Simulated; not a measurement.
**MgO (Fm-3m): Te_O, q = −1**

How does the lattice of MgO (Fm-3m) respond to Te_O at charge −1, and which states lie at the filling edge? The model is a cell of 54 host atoms with 1 O taken out and 1 Te put in.

Method: plane-wave PAW DFT, r2SCAN; relaxation and single points of a defect supercell at fixed charge in a uniform background.

**1. Set-up**

The cell holds 54 atoms: 27 Mg, 26 O and 1 Te. Its edges and angles: a = 8.925 Å, b = 8.925 Å, c = 8.925 Å, α = 60.0°, β = 60.0°, γ = 60.0°. It derives from MgO (space group Fm-3m). Nearest the centre at fractional (0.500, 0.500, 0.500): Te28 at 0.00 Å, Mg51 at 2.10 Å, Mg47 at 2.10 Å, Mg35 at 2.10 Å, Mg45 at 2.10 Å, Mg29 at 2.10 Å, Mg33 at 2.10 Å, O30 at 2.98 Å. The cell carries charge −1.

The host's dielectric constants go in as inputs: 3.24 for the electrons alone, 10.37 with the ions, from a response run on this crystal (DFPT, PBEsol) at that run's own cell.

The cell's shortest repeat is 8.9 Å.

The total moment is held at 1 μB.

**2. Geometry, r2SCAN**

Each atom starts 0.05 Å or so off its site in a random direction: a symmetric start keeps its symmetry, and would miss off-centre moves and Jahn–Teller distortions. Forces are taken at one point at (¼, ¼, ¼). The cell holds 1 electron more than the neutral one, with a uniform background that keeps it neutral on the whole. The electron count is odd, so at least one spin is unpaired; this run locks the moment at 1 μB.

File qm1_M1.relax/input.yaml:

```yaml
crystal:
  lattice:
    - [0.0, 6.31124291, 6.31124291]
    - [6.31124291, 0.0, 6.31124291]
    - [6.31124291, 6.31124291, 0.0]
  atoms:
    - { symbol: Mg, position: [0.0, 0.0, 0.0] }
    - { symbol: O, position: [0.16666667, 0.16666667, 0.16666667] }
    - { symbol: Mg, position: [0.0, 0.0, 0.33333333] }
    - { symbol: O, position: [0.16666667, 0.16666667, 0.5] }
    - { symbol: Mg, position: [0.0, 0.0, 0.66666667] }
    - { symbol: O, position: [0.16666667, 0.16666667, 0.83333333] }
    - { symbol: Mg, position: [0.0, 0.33333333, 0.0] }
    - { symbol: O, position: [0.16666667, 0.5, 0.16666667] }
    - { symbol: Mg, position: [0.0, 0.33333333, 0.33333333] }
    - { symbol: O, position: [0.16666667, 0.5, 0.5] }
    - { symbol: Mg, position: [0.0, 0.33333333, 0.66666667] }
    - { symbol: O, position: [0.16666667, 0.5, 0.83333333] }
    - { symbol: Mg, position: [0.0, 0.66666667, 0.0] }
    - { symbol: O, position: [0.16666667, 0.83333333, 0.16666667] }
    - { symbol: Mg, position: [0.0, 0.66666667, 0.33333333] }
    - { symbol: O, position: [0.16666667, 0.83333333, 0.5] }
    - { symbol: Mg, position: [0.0, 0.66666667, 0.66666667] }
    - { symbol: O, position: [0.16666667, 0.83333333, 0.83333333] }
    - { symbol: Mg, position: [0.33333333, 0.0, 0.0] }
    - { symbol: O, position: [0.5, 0.16666667, 0.16666667] }
    - { symbol: Mg, position: [0.33333333, 0.0, 0.33333333] }
    - { symbol: O, position: [0.5, 0.16666667, 0.5] }
    - { symbol: Mg, position: [0.33333333, 0.0, 0.66666667] }
    - { symbol: O, position: [0.5, 0.16666667, 0.83333333] }
    - { symbol: Mg, position: [0.33333333, 0.33333333, 0.0] }
    - { symbol: O, position: [0.5, 0.5, 0.16666667] }
    - { symbol: Mg, position: [0.33333333, 0.33333333, 0.33333333] }
    - { symbol: Te, position: [0.5, 0.5, 0.5] }
    - { symbol: Mg, position: [0.33333333, 0.33333333, 0.66666667] }
    - { symbol: O, position: [0.5, 0.5, 0.83333333] }
    - { symbol: Mg, position: [0.33333333, 0.66666667, 0.0] }
    - { symbol: O, position: [0.5, 0.83333333, 0.16666667] }
    - { symbol: Mg, position: [0.33333333, 0.66666667, 0.33333333] }
    - { symbol: O, position: [0.5, 0.83333333, 0.5] }
    - { symbol: Mg, position: [0.33333333, 0.66666667, 0.66666667] }
    - { symbol: O, position: [0.5, 0.83333333, 0.83333333] }
    - { symbol: Mg, position: [0.66666667, 0.0, 0.0] }
    - { symbol: O, position: [0.83333333, 0.16666667, 0.16666667] }
    - { symbol: Mg, position: [0.66666667, 0.0, 0.33333333] }
    - { symbol: O, position: [0.83333333, 0.16666667, 0.5] }
    - { symbol: Mg, position: [0.66666667, 0.0, 0.66666667] }
    - { symbol: O, position: [0.83333333, 0.16666667, 0.83333333] }
    - { symbol: Mg, position: [0.66666667, 0.33333333, 0.0] }
    - { symbol: O, position: [0.83333333, 0.5, 0.16666667] }
    - { symbol: Mg, position: [0.66666667, 0.33333333, 0.33333333] }
    - { symbol: O, position: [0.83333333, 0.5, 0.5] }
    - { symbol: Mg, position: [0.66666667, 0.33333333, 0.66666667] }
    - { symbol: O, position: [0.83333333, 0.5, 0.83333333] }
    - { symbol: Mg, position: [0.66666667, 0.66666667, 0.0] }
    - { symbol: O, position: [0.83333333, 0.83333333, 0.16666667] }
    - { symbol: Mg, position: [0.66666667, 0.66666667, 0.33333333] }
    - { symbol: O, position: [0.83333333, 0.83333333, 0.5] }
    - { symbol: Mg, position: [0.66666667, 0.66666667, 0.66666667] }
    - { symbol: O, position: [0.83333333, 0.83333333, 0.83333333] }
  host:
    repeats: [3, 3, 3]
    atoms:
      - { symbol: Mg, position: [0.0, 0.0, 0.0] }
      - { symbol: O, position: [0.5, 0.5, 0.5] }
total_charge: -1
basis:
  ecutwfc: 500
  xc_grid: 2
hamiltonian:
  xc: r2scan
  pseudopotentials: { kind: paw, paw: { folder: soft_1 } }
kpoints:
  mp_grid: { grid: [1, 1, 1], shift: [0.25, 0.25, 0.25] }
magnetization:
  spin_polarized: true
  initial_magnetization: 1
  spin_locking: { lock_magnetization: hard }
scf:
  occupations: { method: fixed }
  max_iter: 60
output:
  forces: true
  charged_corrections:
    epsilon: 3.24
    static_epsilon: 10.37
    defect_position: [0.5, 0.5, 0.5]
relax:
  f_tol: 0.02
  max_steps: 80
  random_displacement: { amplitude: 0.05, seed: 9762 }
checkpoint:
  write: "../qm1_M1.relax.run"
  compress: false
  write_wavefunctions: true
  write_every: 100000
```

The run is started by

```bash
$ dft run input.yaml --threads 4 --pin off --max-ram 7536MiB --backend cpu --events-out ev --progress --plain --runs-dir out
```

Numbers of over 12 decimals in the logs are rounded to 6 here.

The program printed:

```text
[... repeated set-up lines and file paths are left out, and long positions are rounded to six places ...]
Warning: This run holds its total moment fixed (magnetization.spin_locking.lock_magnetization: hard) and mixes its density by anderson or broyden (scf.mixing.algorithm, typed or taken by auto). [...]
Engine: dft, aarch64-unknown-linux-gnu
Pseudopotentials: kind: paw
Pseudopotential: Mg, paw, valence charge 10, recommended cutoff 500 eV (meta_gga), soft_1/Mg.paw
Pseudopotential: O, paw, valence charge 6, recommended cutoff 500 eV (meta_gga), soft_1/O.paw
Pseudopotential: Te, paw, valence charge 16, recommended cutoff 500 eV (meta_gga), soft_1/Te.paw
Functional definition: r2SCAN
  parameter k0 = 0.174
  parameter k1 = 0.065
  parameter a1 = 4.9479
  exchange = r2scan_x(k0 = k0, k1 = k1, a1 = a1)
  correlation = r2scan_c
Crystal: 54 atoms, lattice volume = 502.776 Å³
Basis set: ecut = 500 eV, 12675 PW (Γ), exchange–correlation on 144×144×144 points (8 copies of the dense FFT grid, shifted against one another)
Bands: 276, of which v1, the nominal top of the filled ones, is band 222 counted from 1 (221 counted from 0)
Symmetry: 1 space group operations
k-points: 1
Non-local potential: Mg, projectors of the file, l = 0: 3, l = 1: 2, l = 2: 1
Non-local potential: O, projectors of the file, l = 0: 2, l = 1: 2, l = 2: 1
Non-local potential: Te, projectors of the file, l = 0: 2, l = 1: 2, l = 2: 2, l = 3: 1
PAW form: soft (Blöchl's): semilocal exchange-correlation on the pseudo side does not see the compensation charge
PAW frozen core: Mg, regenerated for the run's functional (the file was generated under x = pbe(κ = 0.804, μ = 0.219515), c = pbe(β = 0.066725))
PAW frozen core: O, regenerated for the run's functional (the file was generated under x = pbe(κ = 0.804, μ = 0.219515), c = pbe(β = 0.066725))
PAW frozen core: Te, regenerated for the run's functional (the file was generated under x = pbe(κ = 0.804, μ = 0.219515), c = pbe(β = 0.066725))
PAW one-centre angular grid: Mg, 302 points (default); XC on 224 Gauss nodes
PAW one-centre angular grid: O, 302 points (default); XC on 160 Gauss nodes
PAW one-centre angular grid: Te, 590 points (default); XC on 160 Gauss nodes
Initial density: superposition of atomic densities (chi_scale 0.1, normalization cell, long waves kept (reshape's long-wave potential 0.34 eV rms))
Starting moments: Σ|m| = 1 μB on 54 of 54 sites
Initial wavefunctions: pseudopotential atomic-orbital guess
Functional: x = r2scan, c = r2scan; τ floored in thin density (d = 2e-4 eV/Å³)
SCF iter   1: F=—  HF=-73836.713067 eV  |F-HF|=—  |Δ(HF+E_count)|=         —  Δρ=3.86e-2 (↑3.47e-2 ↓3.86e-2)  dr2=1.75e1  dr2_τ=4.49e-1  dr2_m=2.12e-2  M=1.000 μB ∫|m|=1.002 μB  β_m=1.20  ethr=3.10e-3  ⟨swp⟩=7.0  Hψ=1618  notcnv=0  defer=102
preconditioner: auto → Resta (q_TF=auto, 2.671 Å⁻¹)  ε∞=3.1  [insulator: Δε(μ)=0.831 eV  Ē_g=16.816 eV  n_scr=168 (ndim 8)  ℏωp=24.4 eV  f_vac=0.000  ε∞_Penn≈3.1]
spin=Collinear: Resta preconditioning applied to the charge; magnetization (m = ρ↑ − ρ↓) channel mixes plain (no charge-response kernel on spin).
SCF iter   2: F=—  HF=-73842.503205 eV  |F-HF|=—  |Δ(HF+E_count)|=    5.79e0  Δρ=2.60e-2 (↑2.60e-2 ↓2.54e-2)  dr2=9.34e0  dr2_τ=7.69e-2  dr2_m=1.01e-3  M=1.000 μB ∫|m|=1.040 μB  β_m=1.20  ethr=3.10e-3  ⟨swp⟩=3.0  Hψ=880  notcnv=0  defer=102  κ⁻¹=1.0e0(r=1)
SCF iter   3: F=—  HF=-73845.770903 eV  |F-HF|=—  |Δ(HF+E_count)|=    3.27e0  Δρ=8.69e-3 (↑8.13e-3 ↓8.69e-3)  dr2=1.18e0  dr2_τ=1.91e-2  dr2_m=4.82e-3  M=1.000 μB ∫|m|=1.040 μB  β_m=1.20  ethr=2.11e-3  ⟨swp⟩=4.5  Hψ=930  notcnv=0  defer=103  κ⁻¹=9.7e-2(r=2)
SCF iter   4: F=—  HF=-73846.579370 eV  |F-HF|=—  |Δ(HF+E_count)|=   8.08e-1  Δρ=4.26e-3 (↑3.73e-3 ↓4.26e-3)  dr2=1.52e-1  dr2_τ=2.34e-3  dr2_m=1.37e-3  M=1.000 μB ∫|m|=1.035 μB  β_m=1.20  ethr=2.66e-4  ⟨swp⟩=5.5  Hψ=1008  notcnv=0  defer=105  κ⁻¹=9.4e-3(r=3)
SCF iter   5: F=—  HF=-73846.596818 eV  |F-HF|=—  |Δ(HF+E_count)|=   1.74e-2  Δρ=1.98e-3 (↑1.98e-3 ↓1.66e-3)  dr2=3.16e-2  dr2_τ=5.34e-4  dr2_m=9.81e-4  M=1.000 μB ∫|m|=1.030 μB  β_m=1.20  ethr=3.43e-5  ⟨swp⟩=3.0  Hψ=907  notcnv=0  defer=105  κ⁻¹=3.6e-3(r=4)
SCF iter   6: F=—  HF=-73846.615337 eV  |F-HF|=—  |Δ(HF+E_count)|=   1.85e-2  Δρ=6.22e-4 (↑6.22e-4 ↓6.00e-4)  dr2=4.11e-3  dr2_τ=8.45e-5  dr2_m=3.68e-5  M=1.000 μB ∫|m|=1.030 μB  β_m=1.20  ethr=7.13e-6  ⟨swp⟩=3.0  Hψ=907  notcnv=0  defer=105  κ⁻¹=4.4e-4(r=5)
SCF iter   7: F=—  HF=-73846.619848 eV  |F-HF|=—  |Δ(HF+E_count)|=   4.51e-3  Δρ=2.68e-4 (↑2.68e-4 ↓2.64e-4)  dr2=6.63e-4  dr2_τ=1.58e-5  dr2_m=1.23e-6  M=1.000 μB ∫|m|=1.030 μB  β_m=1.20  ethr=9.28e-7  ⟨swp⟩=2.0  Hψ=722  notcnv=0  defer=105  κ⁻¹=3.2e-5(r=6)
SCF iter   8: F=—  HF=-73846.620778 eV  |F-HF|=—  |Δ(HF+E_count)|=   9.30e-4  Δρ=1.23e-4 (↑1.22e-4 ↓1.23e-4)  dr2=1.62e-4  dr2_τ=3.20e-6  dr2_m=5.41e-7  M=1.000 μB ∫|m|=1.030 μB  β_m=1.20  ethr=1.50e-7  ⟨swp⟩=2.0  Hψ=905  notcnv=0  defer=105  κ⁻¹=9.9e-6(r=7)
SCF iter   9: F=—  HF=-73846.620927 eV  |F-HF|=—  |Δ(HF+E_count)|=   1.49e-4  Δρ=3.22e-5 (↑3.17e-5 ↓3.22e-5)  dr2=1.17e-5  dr2_τ=2.04e-7  dr2_m=1.64e-7  M=1.000 μB ∫|m|=1.030 μB  β_m=1.20  ethr=3.65e-8  ⟨swp⟩=2.0  Hψ=901  notcnv=0  defer=105  κ⁻¹=1.2e-6(r=8)
SCF iter  10: F=-73846.620942 eV  HF=-73846.620937 eV  |F-HF|=5.30e-6  |Δ(HF+E_count)|=   1.01e-5  Δρ=2.13e-5 (↑2.13e-5 ↓2.12e-5)  dr2=4.48e-6  dr2_τ=8.05e-8  dr2_m=1.22e-8  M=1.000 μB ∫|m|=1.030 μB  ethr=2.26e-9  ⟨swp⟩=3.0  Hψ=1338  notcnv=0
SCF 1 converged in 10 iterations: F = -73846.620942 eV  dr2 = 4.48e-6
  greatest PAW one-centre occupation: 1.000 electrons in one spin orbital (limit 2), on the Mg atom at site 50 (counted from 0), in its partial waves of l = 0
relax step   1: F+E_penalty+E_count = -73846.62094194 eV  Δ(F+E_penalty+E_count) = +0.000e0 eV  max|allowed force component| = 1.088e1 eV/Å  Δτ_max = 0.0000 Å  (10 SCF iters, dr2 threshold 1.00e-5 eV, accepted)
[... the SCF cycles and remarks between the steps are left out from here to the last step ...]
relax step   2: F+E_penalty+E_count = -73852.92925176 eV  Δ(F+E_penalty+E_count) = -6.308e0 eV  max|allowed force component| = 3.148e0 eV/Å  Δτ_max = 0.1949 Å  (7 SCF iters, dr2 threshold 1.00e-4 eV, accepted)
relax step   3: F+E_penalty+E_count = -73854.24884770 eV  Δ(F+E_penalty+E_count) = -1.320e0 eV  max|allowed force component| = 6.871e-1 eV/Å  Δτ_max = 0.1456 Å  (8 SCF iters, dr2 threshold 1.00e-4 eV, accepted)
relax step   4: F+E_penalty+E_count = -73854.49243571 eV  Δ(F+E_penalty+E_count) = -2.436e-1 eV  max|allowed force component| = 4.071e-1 eV/Å  Δτ_max = 0.0386 Å  (6 SCF iters, dr2 threshold 2.95e-5 eV, accepted)
relax step   5: F+E_penalty+E_count = -73854.55408611 eV  Δ(F+E_penalty+E_count) = -6.165e-2 eV  max|allowed force component| = 5.550e-2 eV/Å  Δτ_max = 0.0201 Å  (6 SCF iters, dr2 threshold 1.04e-5 eV, accepted)
SCF iter   1: F=—  HF=-73854.553889 eV  |F-HF|=—  |Δ(HF+E_count)|=         —  Δρ=1.15e-4 (↑1.06e-4 ↓1.15e-4)  dr2=1.02e-4  dr2_τ=1.14e-4  dr2_m=5.48e-7  M=1.000 μB ∫|m|=1.031 μB  β_m=1.20  ethr=1.76e-7  ⟨swp⟩=4.5  Hψ=1156  notcnv=0  defer=105
SCF iter   2: F=—  HF=-73854.553968 eV  |F-HF|=—  |Δ(HF+E_count)|=   7.88e-5  Δρ=8.06e-5 (↑8.06e-5 ↓7.93e-5)  dr2=5.11e-5  dr2_τ=1.38e-6  dr2_m=2.07e-8  M=1.000 μB ∫|m|=1.031 μB  β_m=1.20  ethr=2.31e-8  ⟨swp⟩=2.0  Hψ=1008  notcnv=0  defer=105  κ⁻¹=1.0e0(r=1)
SCF iter   3: F=—  HF=-73854.554548 eV  |F-HF|=—  |Δ(HF+E_count)|=   5.80e-4  Δρ=3.79e-5 (↑3.57e-5 ↓3.79e-5)  dr2=1.09e-5  dr2_τ=3.34e-7  dr2_m=3.21e-8  M=1.000 μB ∫|m|=1.031 μB  β_m=1.20  ethr=1.15e-8  ⟨swp⟩=2.0  Hψ=903  notcnv=0  defer=92  κ⁻¹=1.3e-1(r=2)
SCF iter   4: F=—  HF=-73854.554556 eV  |F-HF|=—  |Δ(HF+E_count)|=   7.62e-6  Δρ=1.03e-5 (↑1.03e-5 ↓9.86e-6)  dr2=1.12e-6  dr2_τ=1.95e-8  dr2_m=5.83e-9  M=1.000 μB ∫|m|=1.031 μB  β_m=1.20  ethr=2.45e-9  ⟨swp⟩=2.0  Hψ=903  notcnv=0  defer=92  κ⁻¹=6.3e-3(r=3)
SCF iter   5: F=—  HF=-73854.554556 eV  |F-HF|=—  |Δ(HF+E_count)|=   7.78e-7  Δρ=4.11e-6 (↑4.11e-6 ↓3.33e-6)  dr2=1.67e-7  dr2_τ=1.70e-9  dr2_m=5.88e-9  M=1.000 μB ∫|m|=1.031 μB  β_m=1.20  ethr=2.53e-10  ⟨swp⟩=2.0  Hψ=900  notcnv=0  defer=92  κ⁻¹=1.4e-3(r=4)
SCF iter   6: F=-73854.554556 eV  HF=-73854.554556 eV  |F-HF|=1.12e-8  |Δ(HF+E_count)|=   9.32e-8  Δρ=2.52e-6 (↑2.19e-6 ↓2.52e-6)  dr2=6.96e-8  dr2_τ=7.38e-10  dr2_m=3.70e-10  M=1.000 μB ∫|m|=1.031 μB  ethr=2.26e-11  ⟨swp⟩=3.0  Hψ=1419  notcnv=0
SCF 6 converged in 6 iterations: F = -73854.554556 eV  dr2 = 6.96e-8
relax step   6: F+E_penalty+E_count = -73854.55455640 eV  Δ(F+E_penalty+E_count) = -4.703e-4 eV  max|allowed force component| = 3.279e-3 eV/Å  Δτ_max = 0.0020 Å  (6 SCF iters, accepted)
NSCF: frozen V_eff on 1 k-points
the band table was solved once a step of the walk had ended and its energy, with any forces and stress, was formed, with the checks that follow a solve (2258 applications of the Hamiltonian). They found nothing against the state; [...]
iter 1 solved again at ethr=1.57e-11 eV; its pass at ethr=3.10e-3 eV (dr2=6.97e-8 eV) is discarded
SCF iter   1: F=—  HF=-73854.554556 eV  |F-HF|=—  |Δ(HF+E_count)|=         —  Δρ=2.52e-6 (↑2.19e-6 ↓2.52e-6)  dr2=6.96e-8  dr2_τ=7.38e-10  dr2_m=3.71e-10  M=1.000 μB ∫|m|=1.031 μB  β_m=1.20  ethr=1.57e-11  ⟨swp⟩=1.0  Hψ=1536  notcnv=0
SCF iter   2: F=-73854.554556 eV  HF=-73854.554556 eV  |F-HF|=7.95e-9  |Δ(HF+E_count)|=   1.09e-8  Δρ=1.76e-6 (↑1.76e-6 ↓1.70e-6)  dr2=3.84e-8  dr2_τ=4.14e-10  dr2_m=1.75e-11  M=1.000 μB ∫|m|=1.031 μB  ethr=1.57e-11  ⟨swp⟩=2.5  Hψ=1006  notcnv=0
SCF 7 converged in 2 iterations: F = -73854.554556 eV  dr2 = 3.84e-8
NSCF: frozen V_eff on 1 k-points
the band table was solved once a step of the walk had ended and its energy, with any forces and stress, was formed, with the checks that follow a solve (1629 applications of the Hamiltonian). They found nothing against the state; [...]
SCF converged after 2 iterations
Stability not checked: this state was not tested for a lower state beside it, because the mixer in use, unlike msr1, does not test its closes by its own steps (another_mixer; see scf.mixing.algorithm and scf.lower_state_search)
Magnetization: 1.0000 μB (222.0000 up, 221.0000 down)
Absolute magnetization: 1.0303 μB (∫|ρ↑−ρ↓|, with the PAW one-centre terms)
Spin contamination: 0.0002 ħ² per cell (⟨S²⟩ above its minimum at these occupations)
Per-site moments (μB) at R_I (Å): [(0.00401925, 0.837955), (0.011214, 0.865648), (0.00551429, 0.841352), [... 51 left out ...]
Free energy (F): -73854.554556 eV
Harris-Foulkes:  -73854.554556 eV  (|F-HF|=7.95e-9)
Internal energy: -73854.554556 eV  (E = F + TS)
E sigma→0 (E₀):  -73854.554556 eV
Fermi energy:    14.513254 (↑ 14.513254, ↓ 10.053419) eV
--- Per-component energies (eV) ---
  E_band       = -8395.545026
  E_kinetic    = 6664.622093
  E_local      = -46212.283641  (includes V_loc(G=0)·N_el)
  E_nonlocal   = 6688.764962
  E_hartree    = 15622.068730
  E_xc         = -2730.746197
  E_vxc        = -3877.949189  (∫ρ·V_xc dr)
  E_paw        = -17202.433346  (= ΣΔE_a)
  E_vpaw       = -3148.550038  (= ΣTr[D̂ρ^β])
  E_aug_tail   = 0.007264  (compensation charges beyond the density's cutoff)
  E_vtau       = 245.703324  (kinetic-family band-sum trace: ∫τ·v_τ [+ j·A + Jᵃ·Aᵃ] dr)
  E_ewald      = -36683.301207
  E_core_change = -1.253214  (= ΣΔE_core)
  E_smearing   = -0.000000  (= −TS)
  E_closure    = -0.000000  (closes the sum)
  E_deformation_potential = -19.051032  (in the stress; not in F)
  Σ components = -73854.554556   (vs F -73854.554556, Δ=0.00e0)
--- Forces (eV/Å), atoms counted from 1 ---
  atom   1  Mg     0.00015431    -0.00021636     0.00019034
  atom   2  O      0.00118152     0.00134427     0.00093043
  [... 9 atoms left out ...]
  atom  12  O      0.00313631     0.00022418    -0.00255658
  [... 15 atoms left out ...]
  atom  28  Te    -0.00012218    -0.00028460     0.00003151
  atom  29  Mg    -0.00011030    -0.00017222     0.00280102
  atom  30  O     -0.00095557    -0.00004569     0.00054729
  [... 1 atom left out ...]
  atom  32  O     -0.00081691    -0.00264150     0.00271334
  atom  33  Mg     0.00077318     0.00283017     0.00029414
  [... 1 atom left out ...]
  atom  35  Mg    -0.00179501    -0.00036167     0.00042701
  [... 9 atoms left out ...]
  atom  45  Mg     0.00247209     0.00029701     0.00083118
  [... 1 atom left out ...]
  atom  47  Mg    -0.00045003    -0.00143603    -0.00036183
  [... 3 atoms left out ...]
  atom  51  Mg     0.00027845     0.00013178    -0.00160202
  [... 3 atoms left out ...]
  max |Σ_I F_I| component: 1.89e-2 eV/Å
--- Charged-cell corrections in eV (Makov–Payne, q = -1.000 e, ε = 10.370) ---
  F (periodic)     = -73854.554556  (uncorrected; the corrections below are reported, never added to it)
  E_corr1          = +0.252188  (monopole, q²α_M/2εL)
  F Makov-Payne    = -73854.302368  (F + E_corr1; no measured alignment; for a localised charge, not one spread in a band: unchecked)
  no potential alignment in this run, which stands beside a crystal: run the host's input off dft write-host-input, and read the two finished runs by dft place-levels (neither reads a slab, a wire or a sheet, whose cell leaves a vacuum)
--- Band table (eV) ---
  k-point 0 ↑: bands = ["-66.7660", "-66.7655", "-66.7654", "-66.7651", [... 268 left out ...] "21.7509", "21.9519", "21.9520", "21.9715"]
  k-point 0 ↓: bands = ["-66.7623", "-66.7618", "-66.7616", "-66.7614", [... 268 left out ...] "21.8433", "22.0183", "22.0185", "22.0582"]
--- Relaxed structure (6 steps of the walk, 6 accepted, 0 SCFs on fresh bases) ---
  F+E_penalty+E_count = -73854.55455640 eV   max|allowed force component| = 3.279e-3 eV/Å
  atoms:
    - { symbol: Mg, position: [0.000349, 0.000253, -7.89112040114414e-5] }
    - { symbol: O, position: [0.166628, 0.166537, 0.166175] }
    [... 9 atoms left out ...]
    - { symbol: O, position: [0.158582, 0.500256, 0.841703] }
    [... 15 atoms left out ...]
    - { symbol: Te, position: [0.500345, 0.500251, 0.499916] }
    - { symbol: Mg, position: [0.311208, 0.311090, 0.689107] }
    - { symbol: O, position: [0.500412, 0.500332, 0.841632] }
    [... 1 atom left out ...]
    - { symbol: O, position: [0.500354, 0.842053, 0.158143] }
    - { symbol: Mg, position: [0.311217, 0.689422, 0.310749] }
    [... 1 atom left out ...]
    - { symbol: Mg, position: [0.311203, 0.689403, 0.689065] }
    [... 9 atoms left out ...]
    - { symbol: Mg, position: [0.689517, 0.311086, 0.310782] }
    [... 1 atom left out ...]
    - { symbol: Mg, position: [0.689498, 0.311117, 0.689058] }
    [... 3 atoms left out ...]
    - { symbol: Mg, position: [0.689493, 0.689403, 0.310753] }
    [... 3 atoms left out ...]
```

Elapsed: 2.8 min, on 4 threads of Arm Neoverse V1, shared host; peak memory 2.5 GiB.

Relaxation path:

```tsv
step	energy less that of the first step (eV)	largest force component (eV/Å)
1	0.0000	10.8805
2	-6.3083	3.1483
3	-7.6279	0.6871
4	-7.8715	0.4071
5	-7.9331	0.0555
6	-7.9336	0.0033
```

The atoms that moved most (Å, from the sites as typed, ahead of the random displacement, the mean shift of all atoms taken out):

```tsv
atom	dx	dy	dz	length
Mg29	0.000	0.000	-0.284	0.284
Mg33	0.000	-0.284	0.000	0.284
Mg45	-0.284	0.000	0.000	0.284
Mg35	0.284	0.000	0.000	0.284
Mg47	0.000	0.284	0.000	0.284
Mg51	0.000	0.000	0.284	0.284
O10	-0.001	-0.053	-0.053	0.075
O26	-0.053	-0.053	-0.001	0.075
```

The largest force component ends at 0.0033 eV/Å, within the tolerance of 0.02 eV/Å. The energy fell by 7.93 eV, counted from the randomly displaced start.

Neighbours of Te28 at the end:

```tsv
atom	distance (Å)
Mg33	2.388
Mg47	2.388
Mg29	2.388
Mg45	2.388
Mg51	2.388
Mg35	2.388
O10	3.050
O22	3.050
O12	3.050
O26	3.051
O16	3.051
O24	3.051
O44	3.051
O40	3.051
O34	3.051
O32	3.051
```

[end of part 1 of 2]

[Logs are printed without paths, hosts, clocks, repeated set-up lines and the standing remarks that a program may print on its own settings, such as how far it seeks lower states.]

[Hosts, paths, dates, database ids (printed as entryN), source tags and the programs' standing remarks are cut or masked in the printed files.]

[A defect's name tells the site on which it was built; relaxed atoms can leave that site.]

[For some hosts the program warned that the k-mesh of the response run may be too coarse for force constants and the static dielectric constant; such warnings are not shown here.]
